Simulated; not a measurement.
# Na2S: the band gap under zero-point and thermal motion, part 3 of 5

Wanted: the zero-point renormalisation and temperature dependence of the gap of Na2S.

DFT PBEsol, scalar-relativistic, plane waves, PAW; PAW set soft_1.

So far, gap on the ground-state mesh (eV): step 2 (run at the given cell) 2.36; step 3 (smearing width 0.01 eV, other band count) 2.36.

The database entry behind the starting cell differs from later determinations by our own check (about 0.15 % long), so it need not match the best structure at ambient conditions.

**6. The crystal at rest**

The undisplaced cell with the same mesh and settings, so that errors cancel in the differences.

System of this step: Na2S. The cell holds 81 atoms: 54 Na and 27 S. Cell: a = 13.888 Å, b = 13.888 Å, c = 13.888 Å, α = 60.0°, β = 60.0°, γ = 60.0°. It derives from Na2S, repeated 3×3×3.

File input.yaml:

```yaml
crystal:
  lattice:
    - [0.0, 9.8205, 9.8205]
    - [9.8205, 0.0, 9.8205]
    - [9.8205, 9.8205, 0.0]
  atoms:
    - { symbol: Na, position: [0.0833333333, 0.0833333333, 0.0833333333] }
    - { symbol: Na, position: [0.4166666667, 0.0833333333, 0.0833333333] }
    - { symbol: Na, position: [0.75, 0.0833333333, 0.0833333333] }
    - { symbol: Na, position: [0.0833333333, 0.4166666667, 0.0833333333] }
    - { symbol: Na, position: [0.4166666667, 0.4166666667, 0.0833333333] }
    - { symbol: Na, position: [0.75, 0.4166666667, 0.0833333333] }
    - { symbol: Na, position: [0.0833333333, 0.75, 0.0833333333] }
    - { symbol: Na, position: [0.4166666667, 0.75, 0.0833333333] }
    - { symbol: Na, position: [0.75, 0.75, 0.0833333333] }
    - { symbol: Na, position: [0.0833333333, 0.0833333333, 0.4166666667] }
    - { symbol: Na, position: [0.4166666667, 0.0833333333, 0.4166666667] }
    - { symbol: Na, position: [0.75, 0.0833333333, 0.4166666667] }
    - { symbol: Na, position: [0.0833333333, 0.4166666667, 0.4166666667] }
    - { symbol: Na, position: [0.4166666667, 0.4166666667, 0.4166666667] }
    - { symbol: Na, position: [0.75, 0.4166666667, 0.4166666667] }
    - { symbol: Na, position: [0.0833333333, 0.75, 0.4166666667] }
    - { symbol: Na, position: [0.4166666667, 0.75, 0.4166666667] }
    - { symbol: Na, position: [0.75, 0.75, 0.4166666667] }
    - { symbol: Na, position: [0.0833333333, 0.0833333333, 0.75] }
    - { symbol: Na, position: [0.4166666667, 0.0833333333, 0.75] }
    - { symbol: Na, position: [0.75, 0.0833333333, 0.75] }
    - { symbol: Na, position: [0.0833333333, 0.4166666667, 0.75] }
    - { symbol: Na, position: [0.4166666667, 0.4166666667, 0.75] }
    - { symbol: Na, position: [0.75, 0.4166666667, 0.75] }
    - { symbol: Na, position: [0.0833333333, 0.75, 0.75] }
    - { symbol: Na, position: [0.4166666667, 0.75, 0.75] }
    - { symbol: Na, position: [0.75, 0.75, 0.75] }
    - { symbol: Na, position: [0.25, 0.25, 0.25] }
    - { symbol: Na, position: [0.5833333333, 0.25, 0.25] }
    - { symbol: Na, position: [0.9166666667, 0.25, 0.25] }
    - { symbol: Na, position: [0.25, 0.5833333333, 0.25] }
    - { symbol: Na, position: [0.5833333333, 0.5833333333, 0.25] }
    - { symbol: Na, position: [0.9166666667, 0.5833333333, 0.25] }
    - { symbol: Na, position: [0.25, 0.9166666667, 0.25] }
    - { symbol: Na, position: [0.5833333333, 0.9166666667, 0.25] }
    - { symbol: Na, position: [0.9166666667, 0.9166666667, 0.25] }
    - { symbol: Na, position: [0.25, 0.25, 0.5833333333] }
    - { symbol: Na, position: [0.5833333333, 0.25, 0.5833333333] }
    - { symbol: Na, position: [0.9166666667, 0.25, 0.5833333333] }
    - { symbol: Na, position: [0.25, 0.5833333333, 0.5833333333] }
    - { symbol: Na, position: [0.5833333333, 0.5833333333, 0.5833333333] }
    - { symbol: Na, position: [0.9166666667, 0.5833333333, 0.5833333333] }
    - { symbol: Na, position: [0.25, 0.9166666667, 0.5833333333] }
    - { symbol: Na, position: [0.5833333333, 0.9166666667, 0.5833333333] }
    - { symbol: Na, position: [0.9166666667, 0.9166666667, 0.5833333333] }
    - { symbol: Na, position: [0.25, 0.25, 0.9166666667] }
    - { symbol: Na, position: [0.5833333333, 0.25, 0.9166666667] }
    - { symbol: Na, position: [0.9166666667, 0.25, 0.9166666667] }
    - { symbol: Na, position: [0.25, 0.5833333333, 0.9166666667] }
    - { symbol: Na, position: [0.5833333333, 0.5833333333, 0.9166666667] }
    - { symbol: Na, position: [0.9166666667, 0.5833333333, 0.9166666667] }
    - { symbol: Na, position: [0.25, 0.9166666667, 0.9166666667] }
    - { symbol: Na, position: [0.5833333333, 0.9166666667, 0.9166666667] }
    - { symbol: Na, position: [0.9166666667, 0.9166666667, 0.9166666667] }
    - { symbol: S, position: [0.0, 0.0, 0.0] }
    - { symbol: S, position: [0.3333333333, 0.0, 0.0] }
    - { symbol: S, position: [0.6666666667, 0.0, 0.0] }
    - { symbol: S, position: [0.0, 0.3333333333, 0.0] }
    - { symbol: S, position: [0.3333333333, 0.3333333333, 0.0] }
    - { symbol: S, position: [0.6666666667, 0.3333333333, 0.0] }
    - { symbol: S, position: [0.0, 0.6666666667, 0.0] }
    - { symbol: S, position: [0.3333333333, 0.6666666667, 0.0] }
    - { symbol: S, position: [0.6666666667, 0.6666666667, 0.0] }
    - { symbol: S, position: [0.0, 0.0, 0.3333333333] }
    - { symbol: S, position: [0.3333333333, 0.0, 0.3333333333] }
    - { symbol: S, position: [0.6666666667, 0.0, 0.3333333333] }
    - { symbol: S, position: [0.0, 0.3333333333, 0.3333333333] }
    - { symbol: S, position: [0.3333333333, 0.3333333333, 0.3333333333] }
    - { symbol: S, position: [0.6666666667, 0.3333333333, 0.3333333333] }
    - { symbol: S, position: [0.0, 0.6666666667, 0.3333333333] }
    - { symbol: S, position: [0.3333333333, 0.6666666667, 0.3333333333] }
    - { symbol: S, position: [0.6666666667, 0.6666666667, 0.3333333333] }
    - { symbol: S, position: [0.0, 0.0, 0.6666666667] }
    - { symbol: S, position: [0.3333333333, 0.0, 0.6666666667] }
    - { symbol: S, position: [0.6666666667, 0.0, 0.6666666667] }
    - { symbol: S, position: [0.0, 0.3333333333, 0.6666666667] }
    - { symbol: S, position: [0.3333333333, 0.3333333333, 0.6666666667] }
    - { symbol: S, position: [0.6666666667, 0.3333333333, 0.6666666667] }
    - { symbol: S, position: [0.0, 0.6666666667, 0.6666666667] }
    - { symbol: S, position: [0.3333333333, 0.6666666667, 0.6666666667] }
    - { symbol: S, position: [0.6666666667, 0.6666666667, 0.6666666667] }
kpoints:
  mp_grid: { grid: [1, 1, 1] }
hamiltonian:
  xc: pbesol
  pseudopotentials: { kind: paw, paw: { folder: soft_1 }, xc_functional: pbe }
scf:
  occupations: { method: gaussian, width: 0.01 }
  n_extra_bands: 20
output:
  stress: true
  eigenvalues: true
  eigenstates: { kpoints: [[0.0, 0.0, 0.0], [0.0, 0.0, 0.0]] }
```

On the command line:

```
> dft run input.yaml --threads 4 --pin off --max-ram 10240MiB --backend cpu --events-out ev --progress --plain --runs-dir out
```

Numbers of over 12 decimals in the logs are rounded to 6 here.

Output:

```text
[...]
Crystal: 81 atoms, lattice volume = 1894.222 Å³
Basis set: ecut = 420 eV, 37117 PW (Γ)
Bands: 344, of which v1, the nominal top of the filled ones, is band 324 counted from 1 (323 counted from 0)
Symmetry: 1296 space group operations
[...]
k-points: 1
[...]
SCF iter   1: F=—  HF=-103681.623647 eV  |F-HF|=—  |Δ(HF+E_count)|=         —  Δρ=3.77e-2  dr2=1.94e1  ethr=3.10e-3  ⟨swp⟩=6.0  Hψ=1500  notcnv=0
[...]
SCF iter   9: F=-103674.945527 eV  HF=-103674.945527 eV  |F-HF|=1.67e-9  |Δ(HF+E_count)|=   1.24e-7  Δρ=2.48e-7  dr2=7.51e-10  ethr=1.50e-11  ⟨swp⟩=1.0  Hψ=787  notcnv=0
SCF 1 converged in 9 iterations: F = -103674.945527 eV  dr2 = 7.51e-10
[...]
SCF converged after 9 iterations
Free energy (F): -103674.945527 eV
[...]
Internal energy: -103674.945527 eV  (E = F + TS)
E sigma→0 (E₀):  -103674.945527 eV
Fermi energy:    3.074021 eV
[...]
--- Stress (GPa, compression-positive) ---
       -0.510618      -0.000000      -0.000000
        0.000000      -0.510618       0.000000
       -0.000000      -0.000000      -0.510618
  P = ⅓ Tr σ = -0.5106 GPa (-5.106 kbar)
--- Band table (eV) ---
  k-point 0: bands = [... 320 lower, 1.7986, 1.9014, 1.9014, 1.9014, 4.2466, 5.9208, 5.9208, 5.9208, ... 16 higher]
```

Elapsed: 53 s, on 4 threads of Arm Neoverse V1, shared host; peak memory 5.5 GiB.

Numbers from this step:

```
free energy     : -103674.9455 eV
pressure        : -0.5106 GPa
energy per atom : -1279.9376 eV
```

From the run's Fermi level; bands 1 to 324 are filled. Levels at the listed points:

| k1 | k2 | k3 | band 322 (eV) | band 323 (eV) | band 324 (eV) | band 325 (eV) | band 326 (eV) | band 327 (eV) |
| --- | --- | --- | --- | --- | --- | --- | --- | --- |
| 0 | 0 | 0 | -1.173 | -1.173 | -1.173 | 1.173 | 2.847 | 2.847 |
| 0 | 0 | 0 | -1.173 | -1.173 | -1.173 | 1.173 | 2.847 | 2.847 |

The run ends at a pressure of -0.51 GPa.

**7. Displaced supercell, sign 1**

All modes are displaced at once by their r.m.s. amplitudes at 0 K with random signs.

File input.yaml:

```yaml
crystal:
  lattice:
    - [0.0, 9.8205, 9.8205]
    - [9.8205, 0.0, 9.8205]
    - [9.8205, 9.8205, 0.0]
  atoms:
    - { symbol: Na, position: [0.0867061468, 0.0794510983, 0.0890731757] }
    - { symbol: Na, position: [0.417167253, 0.0800954923, 0.078637918] }
    - { symbol: Na, position: [0.7412223508, 0.0854447392, 0.0885330289] }
    - { symbol: Na, position: [0.0812348439, 0.4139090784, 0.0866104481] }
    - { symbol: Na, position: [0.4069414006, 0.4211704642, 0.0843504328] }
    - { symbol: Na, position: [0.752311615, 0.4128164113, 0.0839003894] }
    - { symbol: Na, position: [0.0875283904, 0.7479699825, 0.0833617973] }
    - { symbol: Na, position: [0.4191138558, 0.7561904729, 0.083880784] }
    - { symbol: Na, position: [0.7528138634, 0.7444107005, 0.0888588656] }
    - { symbol: Na, position: [0.0775353237, 0.0863199514, 0.4138064803] }
    - { symbol: Na, position: [0.4135347512, 0.0896073823, 0.415371394] }
    - { symbol: Na, position: [0.751201291, 0.0907202482, 0.416028178] }
    - { symbol: Na, position: [0.0738191724, 0.4208230597, 0.4267721202] }
    - { symbol: Na, position: [0.4186151548, 0.4235870673, 0.4096739406] }
    - { symbol: Na, position: [0.7482152207, 0.4197518553, 0.4123775568] }
    - { symbol: Na, position: [0.0754977616, 0.7453389786, 0.4236959281] }
    - { symbol: Na, position: [0.4111759219, 0.7507482659, 0.4269581652] }
    - { symbol: Na, position: [0.747182716, 0.7506690503, 0.4146831877] }
    - { symbol: Na, position: [0.0892688857, 0.0709418648, 0.7607026057] }
    - { symbol: Na, position: [0.4234398645, 0.0845910715, 0.7473354286] }
    - { symbol: Na, position: [0.743303058, 0.0870571797, 0.74922953] }
    - { symbol: Na, position: [0.0795198558, 0.4181465527, 0.7497685773] }
    - { symbol: Na, position: [0.4259640456, 0.4101777394, 0.7323961247] }
    - { symbol: Na, position: [0.7584988132, 0.4066570166, 0.7453747101] }
    - { symbol: Na, position: [0.0849360492, 0.7507106594, 0.7506696216] }
    - { symbol: Na, position: [0.4131565776, 0.7559594056, 0.742035573] }
    - { symbol: Na, position: [0.7401788406, 0.7551092086, 0.7524127396] }
    - { symbol: Na, position: [0.2471846197, 0.2539319729, 0.2469887726] }
    - { symbol: Na, position: [0.5968847937, 0.2552298383, 0.2501199473] }
    - { symbol: Na, position: [0.9259293694, 0.2403569528, 0.2481347513] }
    - { symbol: Na, position: [0.2575896901, 0.5741184277, 0.2493864378] }
    - { symbol: Na, position: [0.5771053244, 0.5833766021, 0.2569620097] }
    - { symbol: Na, position: [0.9158733142, 0.5709857886, 0.2561435356] }
    - { symbol: Na, position: [0.2550772385, 0.9089456217, 0.2503846644] }
    - { symbol: Na, position: [0.5912389652, 0.9265261666, 0.2410180134] }
    - { symbol: Na, position: [0.91339254, 0.9243371506, 0.2436909698] }
    - { symbol: Na, position: [0.2391376706, 0.2546088887, 0.5832254759] }
    - { symbol: Na, position: [0.603691547, 0.2352033725, 0.5786398496] }
    - { symbol: Na, position: [0.9162475315, 0.2477760904, 0.5917263092] }
    - { symbol: Na, position: [0.2615911023, 0.5794771683, 0.5770628034] }
    - { symbol: Na, position: [0.5816369483, 0.5824686535, 0.5883531201] }
    - { symbol: Na, position: [0.8975590646, 0.5822600683, 0.5970351101] }
    - { symbol: Na, position: [0.2501379727, 0.9300305426, 0.5738493771] }
    - { symbol: Na, position: [0.5885566962, 0.9110555467, 0.5719611303] }
    - { symbol: Na, position: [0.9236538923, 0.9215821279, 0.5837197384] }
    - { symbol: Na, position: [0.243083448, 0.2462920593, 0.9147440612] }
    - { symbol: Na, position: [0.575444536, 0.2497956192, 0.9115218362] }
    - { symbol: Na, position: [0.9097859508, 0.2507881665, 0.9189502846] }
    - { symbol: Na, position: [0.2565190697, 0.5846157287, 0.9217007996] }
    - { symbol: Na, position: [0.5830185037, 0.5830058967, 0.9068194924] }
    - { symbol: Na, position: [0.9121964261, 0.5765289021, 0.9238371607] }
    - { symbol: Na, position: [0.2572415591, 0.9157695307, 0.9068699525] }
    - { symbol: Na, position: [0.5826735633, 0.9263416896, 0.9117935416] }
    - { symbol: Na, position: [0.9205014831, 0.9091035487, 0.9129235824] }
    - { symbol: S, position: [0.0010154675, -6.62724e-05, -0.0026896958] }
    - { symbol: S, position: [0.333693791, 0.0031775986, -0.0003837382] }
    - { symbol: S, position: [0.6693483311, -0.0031388494, 0.0045964128] }
    - { symbol: S, position: [0.0045409702, 0.3267059905, 0.0030268952] }
    - { symbol: S, position: [0.3342817126, 0.3329526027, -0.0079611397] }
    - { symbol: S, position: [0.6705495659, 0.3340201113, 0.0006043756] }
    - { symbol: S, position: [-0.0017376306, 0.6625050622, -0.0004136795] }
    - { symbol: S, position: [0.3323072703, 0.6662678472, 0.0007036318] }
    - { symbol: S, position: [0.6664166177, 0.6668806293, 0.0004815518] }
    - { symbol: S, position: [0.0027811979, 0.0019918445, 0.3332789099] }
    - { symbol: S, position: [0.3335873576, 0.0023397423, 0.3316435686] }
    - { symbol: S, position: [0.6606765308, 0.0097388187, 0.336002288] }
    - { symbol: S, position: [0.0065300699, 0.3345714409, 0.3288018944] }
    - { symbol: S, position: [0.3344939077, 0.3402926973, 0.3284119478] }
    - { symbol: S, position: [0.6638051904, 0.3355986084, 0.3441443548] }
    - { symbol: S, position: [-0.0009983714, 0.6642571165, 0.3417524526] }
    - { symbol: S, position: [0.3292902494, 0.6758725485, 0.3315465135] }
    - { symbol: S, position: [0.6689531273, 0.6716930297, 0.3291056366] }
    - { symbol: S, position: [0.0013188554, 0.0049129916, 0.6613333651] }
    - { symbol: S, position: [0.3285637616, 0.0035601758, 0.6662342322] }
    - { symbol: S, position: [0.6677806402, -0.0024243399, 0.6677151139] }
    - { symbol: S, position: [-0.0046802675, 0.3347351947, 0.6711030967] }
    - { symbol: S, position: [0.3338719975, 0.3231989793, 0.6727777013] }
    - { symbol: S, position: [0.6732706935, 0.3264263906, 0.6632085359] }
    - { symbol: S, position: [-0.0055948287, 0.6697783341, 0.6708701853] }
    - { symbol: S, position: [0.330414163, 0.6695687188, 0.6686315635] }
    - { symbol: S, position: [0.6633426693, 0.6568543913, 0.6740742063] }
kpoints:
  mp_grid: { grid: [1, 1, 1] }
hamiltonian:
  xc: pbesol
  pseudopotentials: { kind: paw, paw: { folder: soft_1 }, xc_functional: pbe }
scf:
  occupations: { method: gaussian, width: 0.01 }
  n_extra_bands: 20
output:
  forces: true
  stress: true
  eigenvalues: true
  eigenstates: { kpoints: [[0.0, 0.0, 0.0], [0.0, 0.0, 0.0]] }
```

Output:

```text
[...]
Crystal: 81 atoms, lattice volume = 1894.222 Å³
Basis set: ecut = 420 eV, 37117 PW (Γ), exchange–correlation on 192×192×192 points (8 copies of the dense FFT grid, shifted against one another)
Bands: 344, of which v1, the nominal top of the filled ones, is band 324 counted from 1 (323 counted from 0)
Symmetry: 1 space group operations
[...]
k-points: 1
[...]
SCF iter   1: F=—  HF=-103680.507766 eV  |F-HF|=—  |Δ(HF+E_count)|=         —  Δρ=3.78e-2  dr2=1.97e1  ethr=3.10e-3  ⟨swp⟩=6.0  Hψ=1488  notcnv=0
[...]
SCF iter   9: F=-103673.693835 eV  HF=-103673.693835 eV  |F-HF|=4.41e-9  |Δ(HF+E_count)|=   3.41e-7  Δρ=1.59e-6  dr2=6.73e-8  ethr=1.54e-11  ⟨swp⟩=12.0  Hψ=1956  notcnv=0
SCF 1 converged in 9 iterations: F = -103673.693835 eV  dr2 = 6.73e-8
[...]
SCF converged after 9 iterations
Free energy (F): -103673.693835 eV
[...]
Internal energy: -103673.693835 eV  (E = F + TS)
E sigma→0 (E₀):  -103673.693835 eV
Fermi energy:    3.117806 eV
[...]
--- Forces (eV/Å), atoms counted from 1 ---
  atom   1  Na    -0.18807807    -0.14208077    -0.00669758
  atom   2  Na     0.26377347     0.09729360     0.04930103
  atom   3  Na    -0.11556745    -0.06265434     0.25606727
  atom   4  Na    -0.16134686    -0.06865557     0.21518149
  atom   5  Na    -0.27335750     0.23803095     0.07216788
  atom   6  Na     0.13950416    -0.04270385     0.15802961
  atom   7  Na     0.12825073    -0.06105377    -0.16065827
  atom   8  Na    -0.19915807    -0.06574893    -0.07993820
  atom   9  Na    -0.05798619    -0.20504221     0.04384598
  atom  10  Na     0.01773362     0.21172065     0.23574697
  atom  11  Na     0.00309417    -0.07430056     0.10234047
  atom  12  Na    -0.20079213     0.15066066    -0.18290574
  atom  13  Na    -0.18809077    -0.03536700     0.13559217
  atom  14  Na     0.05453308     0.13803744    -0.28462715
  atom  15  Na     0.05972022     0.22283382     0.12416544
  atom  16  Na     0.06393209     0.05061423     0.10128345
  atom  17  Na    -0.09321545    -0.12397672     0.28754431
  atom  18  Na    -0.07568218     0.11471777     0.10103104
  atom  19  Na     0.05826274    -0.37955542     0.04398114
  atom  20  Na    -0.08335644    -0.12323827    -0.16421477
  atom  21  Na    -0.10226256     0.37405824     0.03462367
  atom  22  Na     0.07194209     0.05380288     0.10716156
  atom  23  Na     0.37244333     0.12295088    -0.12172535
  atom  24  Na     0.29740141    -0.04987824    -0.23918774
  atom  25  Na    -0.11088805    -0.00751409    -0.10694958
  atom  26  Na     0.06170719     0.11244287    -0.05601370
  atom  27  Na    -0.07028830     0.21466320     0.08164511
  atom  28  Na    -0.10890414     0.11855142     0.06412403
  atom  29  Na    -0.02330642    -0.34570006    -0.30281694
  atom  30  Na     0.26580439    -0.13915316     0.14370463
  atom  31  Na     0.36062655    -0.24133457     0.13062146
  atom  32  Na    -0.02958650    -0.08836378     0.24638135
  atom  33  Na     0.15102922    -0.09663818     0.38176360
  atom  34  Na     0.31197751    -0.12578882     0.15925129
  atom  35  Na     0.10394897    -0.01138858    -0.43850088
  atom  36  Na    -0.00960766     0.19226233    -0.08155258
  atom  37  Na    -0.06900527     0.20453509     0.16152521
  atom  38  Na     0.36388968    -0.24528475    -0.15239469
  atom  39  Na    -0.26549071    -0.05705718     0.08756925
  atom  40  Na     0.24921789    -0.11860053    -0.26764079
[...]
atom  70  S     -0.07376169    -0.32766544    -0.04986606
  atom  71  S     -0.27981172     0.33239985    -0.27021221
  atom  72  S      0.14765597     0.12809238    -0.33943787
  atom  73  S      0.12322313     0.18451583    -0.09479327
  atom  74  S     -0.21578323     0.14546858     0.23712399
  atom  75  S     -0.14641428    -0.04820355     0.05985776
  atom  76  S     -0.13166515     0.09038685     0.00130195
  atom  77  S     -0.10153737    -0.42843685     0.35557876
  atom  78  S      0.20304556    -0.18112839     0.08037328
  atom  79  S     -0.13960445     0.02940211    -0.03787267
  atom  80  S     -0.20227589     0.07176475     0.04173634
  atom  81  S      0.03805475    -0.47463274     0.27883259
  max |Σ_I F_I| component: 3.77e-5 eV/Å
--- Stress (GPa, compression-positive) ---
       -0.275662       0.030702       0.011452
        0.030702      -0.273863      -0.068864
        0.011452      -0.068864      -0.277506
  P = ⅓ Tr σ = -0.2757 GPa (-2.757 kbar)
--- Band table (eV) ---
  k-point 0: bands = [... 320 lower, 1.9449, 1.9650, 1.9779, 2.0058, 4.2299, 5.7915, 5.8459, 5.8673, ... 16 higher]
```

It took 2.8 min on 4 threads; peak memory 7.1 GiB.

This step gave:

| Property | Result |
| --- | --- |
| free energy | -103673.6938 eV |
| pressure | -0.2757 GPa |
| energy per atom | -1279.9221 eV |

From the run's Fermi level; bands 1 to 324 are filled. Levels at the listed points:

| k1 | k2 | k3 | band 322 (eV) | band 323 (eV) | band 324 (eV) | band 325 (eV) | band 326 (eV) | band 327 (eV) |
| --- | --- | --- | --- | --- | --- | --- | --- | --- |
| 0 | 0 | 0 | -1.153 | -1.14 | -1.112 | 1.112 | 2.674 | 2.728 |
| 0 | 0 | 0 | -1.153 | -1.14 | -1.112 | 1.112 | 2.674 | 2.728 |

Force (size) by element, in eV/Å:

| element | atoms | mean | spread (r.m.s.) | least | largest |
| --- | --- | --- | --- | --- | --- |
| Na | 54 | 0.297 | 0.103 | 0.127 | 0.545 |
| S | 27 | 0.312 | 0.126 | 0.080 | 0.566 |

The atoms with the largest values:

| atom | x, y, z (Å) | force (eV/Å) |
| --- | --- | --- |
| S77 | 9.78, 9.89, 6.45 | -0.102, -0.428, 0.356 |
| S81 | 13.07, 13.13, 12.96 | 0.038, -0.475, 0.279 |
| Na49 | 14.79, 11.57, 8.26 | -0.319, -0.342, -0.280 |
| S71 | 9.89, 6.49, 9.87 | -0.280, 0.332, -0.270 |
| S69 | 6.68, 9.90, 9.81 | -0.390, -0.224, 0.210 |
| Na42 | 11.58, 14.68, 14.53 | -0.130, 0.196, 0.431 |
| Na38 | 7.99, 11.61, 8.24 | 0.364, -0.245, -0.152 |
| Na50 | 14.63, 14.63, 11.45 | 0.281, 0.318, -0.188 |

The run ends at a pressure of -0.28 GPa, with forces up to 0.57 eV/Å.

(Continued in part 4 of 5.)

[Launcher and loader lines and one remark on files are left out of these logs.]

[Logs are printed without paths, hosts, clocks, repeated set-up lines and the standing remarks that a program may print on its own settings, such as how far it seeks lower states.]

[Hosts, paths, dates, database ids (printed as entryN), source tags and the programs' standing remarks are cut or masked in the printed files.]
